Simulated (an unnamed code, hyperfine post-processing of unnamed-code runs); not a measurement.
# Where the muon stops in BaBrF

Aim: the sites at which an implanted muon comes to rest in BaBrF, and what a muon-spin experiment would see there. The muon is a hydrogen atom in the runs.

Calculated with the unnamed code; DFT, PBE, plane-wave PAW, PAW set soft_2, spin-polarised where the cell is neutral, scalar-relativistic.

Report form: the programs' logs are mostly left out.

### 1. Starting point

The cell holds 19 atoms: 6 Ba, 6 Br, 6 F and 1 H. Cell: a = 6.375 Å, b = 7.441 Å, c = 10.080 Å, α = 90.0°, β = 108.4°, γ = 90.0°. It derives from BaBrF. Nearest the centre at fractional (0.001, 0.497, 0.006): H19 at 0.00 Å, Br10 at 2.48 Å, Br7 at 2.48 Å, Br9 at 2.53 Å, Br12 at 2.57 Å, Ba4 at 3.17 Å, Ba1 at 3.21 Å, Ba6 at 3.24 Å. The cell carries charge +1.

### 2. Start at (0.001, 0.497, 0.006), cell charge +1

The muon is put into a void, 2.48 Å from the nearest atom. The cell has one electron fewer, as for a bare positive muon.

Contents of input.yaml:

```yaml
crystal:
  lattice:
    - [-4.508, 4.508, 0.0]
    - [0.0, 0.0, 7.441]
    - [9.016, 4.508, 0.0]
  atoms:
    - { symbol: Ba, position: [0.333333333, 0.8089, 0.166666667] }
    - { symbol: Ba, position: [0.0, 0.8089, 0.5] }
    - { symbol: Ba, position: [0.666666667, 0.8089, 0.833333333] }
    - { symbol: Ba, position: [0.833333333, 0.1911, 0.166666667] }
    - { symbol: Ba, position: [0.5, 0.1911, 0.5] }
    - { symbol: Ba, position: [0.166666667, 0.1911, 0.833333333] }
    - { symbol: Br, position: [0.333333333, 0.3503, 0.166666667] }
    - { symbol: Br, position: [0.0, 0.3503, 0.5] }
    - { symbol: Br, position: [0.666666667, 0.3503, 0.833333333] }
    - { symbol: Br, position: [0.833333333, 0.6497, 0.166666667] }
    - { symbol: Br, position: [0.5, 0.6497, 0.5] }
    - { symbol: Br, position: [0.166666667, 0.6497, 0.833333333] }
    - { symbol: F, position: [0.166666667, 0.0, 0.333333333] }
    - { symbol: F, position: [0.833333333, 0.0, 0.666666667] }
    - { symbol: F, position: [0.5, 0.0, 0.0] }
    - { symbol: F, position: [0.0, 0.0, 0.0] }
    - { symbol: F, position: [0.666666667, 0.0, 0.333333333] }
    - { symbol: F, position: [0.333333333, 0.0, 0.666666667] }
    - { symbol: H, position: [0.00074, 0.49731, 0.00592] }
total_charge: 1
kpoints:
  mp_grid: { grid: [2, 2, 1] }
scf:
  lower_state_search: "off"
  occupations: { method: fermi_dirac, width: 0.02 }
hamiltonian:
  xc: pbe
output:
  efg:
    contact_densities: true
    quadrupole_moments_barn: { Ba: 0.236, Br: 0.2579 }
  forces: true
# [... lines on directions and stored grids left out ...]
relax:
  f_tol: 0.03
  max_steps: 35
```

On the command line:

```
dft run input.yaml --threads 2 --pin off --max-ram 5120MiB --backend cpu --events-out ev --progress --plain --runs-dir out
```

Elapsed: 71 s, on 2 threads of Arm Neoverse V1, shared host; peak memory 0.89 GiB.

The steps of the relaxation:

```tsv
step	energy less that of the first step (eV)	largest force component (eV/Å)
1	0.0000	0.8279
2	-0.4342	0.3591
3	-0.5143	0.2770
4	-0.5965	0.4591
5	-0.7906	0.6963
6	-0.9786	0.8213
7	-1.2028	0.7174
8	-1.3940	0.3993
9	-1.5250	0.2413
10	-1.6058	0.1336
11	-1.6326	0.0148
12	-1.6326	0.0148
```

The atoms that moved most (Å):

```tsv
atom	dx	dy	dz	length
H19	1.006	1.019	0.019	1.432
Br7	0.057	-0.188	0.155	0.250
Br10	-0.178	0.057	-0.155	0.243
Ba3	-0.113	-0.095	-0.026	0.150
Ba6	-0.096	-0.112	0.023	0.149
Ba1	-0.068	-0.044	0.116	0.141
Ba4	-0.038	-0.068	-0.117	0.141
Br11	-0.102	-0.087	-0.023	0.136
```

The relaxed structure:

```
Ba Br F H
1.0
    -4.50800    4.50800    0.00000
     0.00000    0.00000    7.44100
     9.01600    4.50800    0.00000
Ba Br F H
6 6 6 1
Direct
  0.33188 0.82442 0.15842
  0.00115 0.80551 0.49885
  0.66094 0.80542 0.81794
  0.82609 0.17539 0.15880
  0.49735 0.19468 0.49886
  0.15722 0.19423 0.81795
  0.30137 0.37115 0.15700
  0.99107 0.35271 0.48631
  0.66423 0.35248 0.83080
  0.85493 0.62887 0.15774
  0.49473 0.64664 0.48607
  0.16757 0.64717 0.83051
  0.16174 0.00066 0.32278
  0.82877 0.00010 0.65782
  0.49713 0.00071 0.99509
  0.99676 0.99906 0.99427
  0.66111 0.99882 0.32209
  0.32962 0.99937 0.65894
  0.07707 0.49992 0.15569
```

Nearest to the muon at the end: Br 1.72 Å, Br 1.72 Å, Ba 2.90 Å, Ba 2.91 Å, Br 3.66 Å, Br 3.67 Å. The second moment of the nuclear dipoles gives a zero-field width Δ of 0.288 μs⁻¹.

### 3. Start at (0.001, 0.497, 0.006), neutral cell

The muon is put into a void, 2.48 Å from the nearest atom. The cell keeps the electron, as for muonium.

Edit input.yaml of step 2 so:

```diff
@@ -24,4 +24,5 @@
     - { symbol: F, position: [0.333333333, 0.0, 0.666666667] }
-    - { symbol: H, position: [0.00074, 0.49731, 0.00592] }
-total_charge: 1
+    - { symbol: H, position: [0.00074, 0.49731, 0.00592], spin: 0.8 }
+magnetization:
+  spin_polarized: true
 kpoints:
```

Run time: 2.3 min. Hardware: 2 threads; peak memory 1.1 GiB; 4.5 min of CPU time.

Step by step:

```tsv
step	energy less that of the first step (eV)	largest force component (eV/Å)
1	0.0000	0.3038
2	0.0806	0.4234
3	-0.0417	0.1460
4	-0.0461	0.0962
5	-0.0535	0.0360
6	-0.0557	0.0472
7	-0.0614	0.0847
8	-0.0704	0.0261
9	-0.0704	0.0260
10	-0.0690	0.0508
11	-0.0725	0.0113
```

Relaxation steps 2, 10 were tried and not accepted.

The atoms that moved most (Å):

```tsv
atom	dx	dy	dz	length
H19	-0.048	-0.050	-0.556	0.561
Br9	0.014	-0.130	0.053	0.141
Br7	-0.007	0.131	0.051	0.141
Ba4	-0.020	0.021	0.047	0.056
Ba6	0.024	-0.014	0.043	0.052
F15	0.002	0.004	0.047	0.047
Br8	0.003	0.004	0.043	0.044
F14	0.015	0.004	0.034	0.037
```

The relaxed structure:

```xyz
19
Lattice="-4.5080 4.5080 0.0000 0.0000 0.0000 7.4410 9.0160 4.5080 0.0000" Properties=species:S:1:pos:R:3 pbc="T T T"
Ba   -0.0040    2.2672    6.0400
Ba    4.5100    2.2569    6.0319
Ba    4.5169    6.7550    6.0412
Ba   -2.2736    4.5294    1.4694
Ba    2.2554    4.5099    1.4469
Ba    6.7865    4.4935    1.4654
Br   -0.0073    2.3849    2.6576
Br    4.5110    2.2576    2.6501
Br    4.5216    6.6318    2.6596
Br   -2.2496    4.5191    4.8573
Br    2.2566    4.5112    4.8521
Br    6.7652    4.5031    4.8580
F     2.2454    2.2562    0.0338
F     2.2691    6.7658    0.0338
F    -2.2520    2.2578    0.0469
F     0.0030    0.0017    0.0314
F    -0.0081    4.5185    0.0135
F     4.5200    4.5046    0.0134
H     0.0021   -0.0202    3.1442
```

Nearest to the muon at the end: Br 2.41 Å, Br 2.45 Å, Ba 2.79 Å, Ba 2.79 Å, Br 2.83 Å, Br 2.83 Å. The cell keeps 1.00 μB; muon coupling A_iso 3665 MHz.

### 4. Start at (0.523, 0.464, 0.181), cell charge +1

The muon is put 1.45 Å from its nearest atom, a rough guess at a bonding site. The cell has one electron fewer, as for a bare positive muon.

Edit input.yaml of step 3 so:

```diff
@@ -24,5 +24,4 @@
     - { symbol: F, position: [0.333333333, 0.0, 0.666666667] }
-    - { symbol: H, position: [0.00074, 0.49731, 0.00592], spin: 0.8 }
-magnetization:
-  spin_polarized: true
+    - { symbol: H, position: [0.52346, 0.46371, 0.18112] }
+total_charge: 1
 kpoints:
@@ -39,3 +38,2 @@
   forces: true
-# [... lines on directions and stored grids left out ...]
 relax:
```

Elapsed: 47 s, on 2 threads; peak memory 0.89 GiB; 89 s of CPU time.

Relaxation path:

```tsv
step	energy less that of the first step (eV)	largest force component (eV/Å)
1	0.0000	0.6843
2	-0.1775	0.5423
3	-0.4012	0.5594
4	-0.4974	0.2534
5	-0.3839	1.0718
6	-0.5310	0.0431
7	-0.5087	0.1937
8	-0.5330	0.0416
9	-0.5343	0.0150
```

Relaxation steps 5, 7 were tried and not accepted.

The atoms that moved most (Å):

```tsv
atom	dx	dy	dz	length
H19	-0.379	0.194	0.255	0.497
Br10	0.138	-0.135	-0.169	0.256
Br7	-0.096	0.113	0.140	0.204
Ba4	0.007	0.002	-0.131	0.131
Ba1	0.035	-0.023	0.102	0.111
Ba2	0.079	0.030	-0.042	0.094
Ba3	-0.020	-0.068	-0.039	0.081
Ba5	0.062	0.046	0.011	0.078
```

Nearest to the muon at the end: Br 1.72 Å, Br 1.72 Å, Ba 2.90 Å, Ba 2.90 Å, Br 3.69 Å, Br 3.69 Å. The second moment of the nuclear dipoles gives a zero-field width Δ of 0.288 μs⁻¹.

### 5. Start at (0.580, 0.498, 0.167), neutral cell

The electron is added to the relaxed positive state, to see whether it binds there.

Contents of input.yaml:

```yaml
crystal:
  lattice:
    - [-4.508, 4.508, 0.0]
    - [0.0, 0.0, 7.441]
    - [9.016, 4.508, 0.0]
  atoms:
    - { symbol: Ba, position: [0.327340398, 0.8226641912, 0.1675105134] }
    - { symbol: Ba, position: [-0.0014812703, 0.8032992155, 0.5080520303] }
    - { symbol: Ba, position: [0.6580841874, 0.8036839895, 0.8268403911] }
    - { symbol: Ba, position: [0.8331440418, 0.1735313283, 0.1673798221] }
    - { symbol: Ba, position: [0.5021971316, 0.1925582089, 0.5079739565] }
    - { symbol: Ba, position: [0.1618547282, 0.192859041, 0.8268426971] }
    - { symbol: Br, position: [0.3571288586, 0.3691561524, 0.1679146421] }
    - { symbol: Br, position: [-0.0044701037, 0.3506570271, 0.4951027486] }
    - { symbol: Br, position: [0.6681411989, 0.3505365121, 0.8396029543] }
    - { symbol: Br, position: [0.8032445409, 0.6269736741, 0.16689391] }
    - { symbol: Br, position: [0.4922389346, 0.6456464818, 0.4952859833] }
    - { symbol: Br, position: [0.1648267778, 0.6455545535, 0.8398153488] }
    - { symbol: F, position: [0.1620710834, -0.0010372703, 0.3303548115] }
    - { symbol: F, position: [0.8305928464, -0.0015281491, 0.6679749217] }
    - { symbol: F, position: [0.4977045442, -0.0008624588, 0.0034924067] }
    - { symbol: F, position: [-0.00176329, -0.0028843368, 0.0044275205] }
    - { symbol: F, position: [0.6626744011, -0.0028687654, 0.331435185] }
    - { symbol: F, position: [0.3297765689, -0.0022432648, 0.6668252247] }
    - { symbol: H, position: [0.5801544222, 0.4980138699, 0.1673949322], spin: 0.8 }
magnetization:
  spin_polarized: true
kpoints:
  mp_grid: { grid: [2, 2, 1] }
scf:
  lower_state_search: "off"
  occupations: { method: fermi_dirac, width: 0.02 }
hamiltonian:
  xc: pbe
output:
  efg:
    contact_densities: true
    quadrupole_moments_barn: { Ba: 0.236, Br: 0.2579 }
  forces: true
# [... lines on directions and stored grids left out ...]
relax:
  f_tol: 0.03
  max_steps: 35
```

Elapsed: 4.5 min, on 2 threads; peak memory 1.1 GiB.

The steps of the relaxation:

```tsv
step	energy less that of the first step (eV)	largest force component (eV/Å)
1	0.0000	1.0748
2	-0.6570	0.8675
3	-1.1803	0.2955
4	-1.2496	0.1632
5	-1.2330	0.2707
6	-1.2817	0.0313
7	-1.2833	0.0275
8	-1.2928	0.1011
9	-1.3208	0.1679
10	-1.3697	0.1976
11	-1.4280	0.1957
12	-1.4955	0.1629
13	-1.5381	0.1039
14	-1.5625	0.0478
15	-1.5704	0.0603
16	-1.5742	0.0476
17	-1.5838	0.0531
18	-1.5869	0.0185
19	-1.5869	0.0185
20	-1.5861	0.0304
21	-1.5873	0.0062
```

Relaxation steps 5, 20 were tried and not accepted.

The atoms that moved most (Å):

```tsv
atom	dx	dy	dz	length
H19	-1.066	-1.069	0.584	1.619
Br10	-0.065	0.316	0.101	0.338
Br7	0.170	-0.055	-0.179	0.253
Ba1	0.023	0.090	-0.166	0.190
Ba6	0.125	0.091	-0.053	0.163
Ba3	0.122	0.098	-0.024	0.158
Br8	0.104	0.091	-0.037	0.143
Br11	0.088	0.105	-0.029	0.140
```

The relaxed structure:

```xyz
19
Lattice="-4.5080 4.5080 0.0000 0.0000 0.0000 7.4410 9.0160 4.5080 0.0000" Properties=species:S:1:pos:R:3 pbc="T T T"
Ba    0.0581    2.3212    5.9559
Ba    4.5882    2.3024    5.9810
Ba    4.6104    6.7920    5.9562
Ba   -2.1814    4.5659    1.3820
Ba    2.3340    4.5568    1.3931
Ba    6.8498    4.5478    1.3818
Br    0.0741    2.3117    2.5680
Br    4.5881    2.3027    2.5727
Br    4.5942    6.8022    2.5694
Br   -2.1809    4.6890    4.7665
Br    2.3343    4.5564    4.7756
Br    6.8509    4.4233    4.7657
F     2.3244    2.3108   -0.0269
F     2.3436    6.8022   -0.0270
F    -2.1737    2.3025   -0.0509
F     0.0800    0.0485   -0.0610
F     0.0685    4.5571   -0.0478
F     4.6005    4.5570   -0.0474
H    -2.1720    2.3005    4.2894
```

Nearest to the muon at the end: Br 2.43 Å, Br 2.44 Å, Ba 2.78 Å, Ba 2.79 Å, Br 2.83 Å, Br 2.83 Å. The cell keeps 1.00 μB; muon coupling A_iso 3666 MHz.

### 6. The sites together

```tsv
start	cell charge	energy above the lowest of this charge (eV)	nearest atoms (Å)	A_iso (MHz)	Δ (μs⁻¹)
1	+1	0.00	Br 1.72, Br 1.72	-	0.288
1	0	0.00	Br 2.41, Br 2.45	3665	-
2	+1	0.00	Br 1.72, Br 1.72	-	0.288
2	0	0.00	Br 2.43, Br 2.44	3666	-
```

### 7. Summary of results

| Item | Value |
| --- | --- |
| lowest site found, positive muon | Br 1.72, Br 1.72 Å; Δ 0.288 μs⁻¹ |
| lowest site found, muonium | Br 2.43, Br 2.44 Å; A_iso 3666 MHz |

In words: The positive muon sits between Br and Br, at 1.72 and 1.72 Å. The lowest neutral state keeps 82 % of free muonium's measured coupling (4463 MHz, which PBE overshoots by a few per cent), a compact atom in a cage. In zero field the polarisation of the positive muon would relax on a scale of 1/Δ = 3.5 μs. Free of nuclear spins, muonium would precess near 14 MHz per mT in a weak transverse field; couplings to neighbouring nuclei split and damp that line. Two starts end with the same nearest neighbours, probably on sites alike in the crystal; the cell's shape and the force tolerance can still part their energies a little. Only a few starting points were tried, so a lower site may exist. The muon is held at rest: its zero-point motion, several tenths of an eV, can reorder sites and changes contact couplings. A charged cell sits in a uniform background, and the muon's images lie only 6.4 Å apart, which can shift site energies by tenths of an eV. Semilocal functionals tend to spread the electron of a neutral centre too far.

[Logs are printed without paths, hosts, clocks, repeated set-up lines and the standing remarks that a program may print on its own settings, such as how far it seeks lower states.]

[Hosts, paths, dates, database ids (printed as entryN), source tags and the programs' standing remarks are cut or masked in the printed files.]
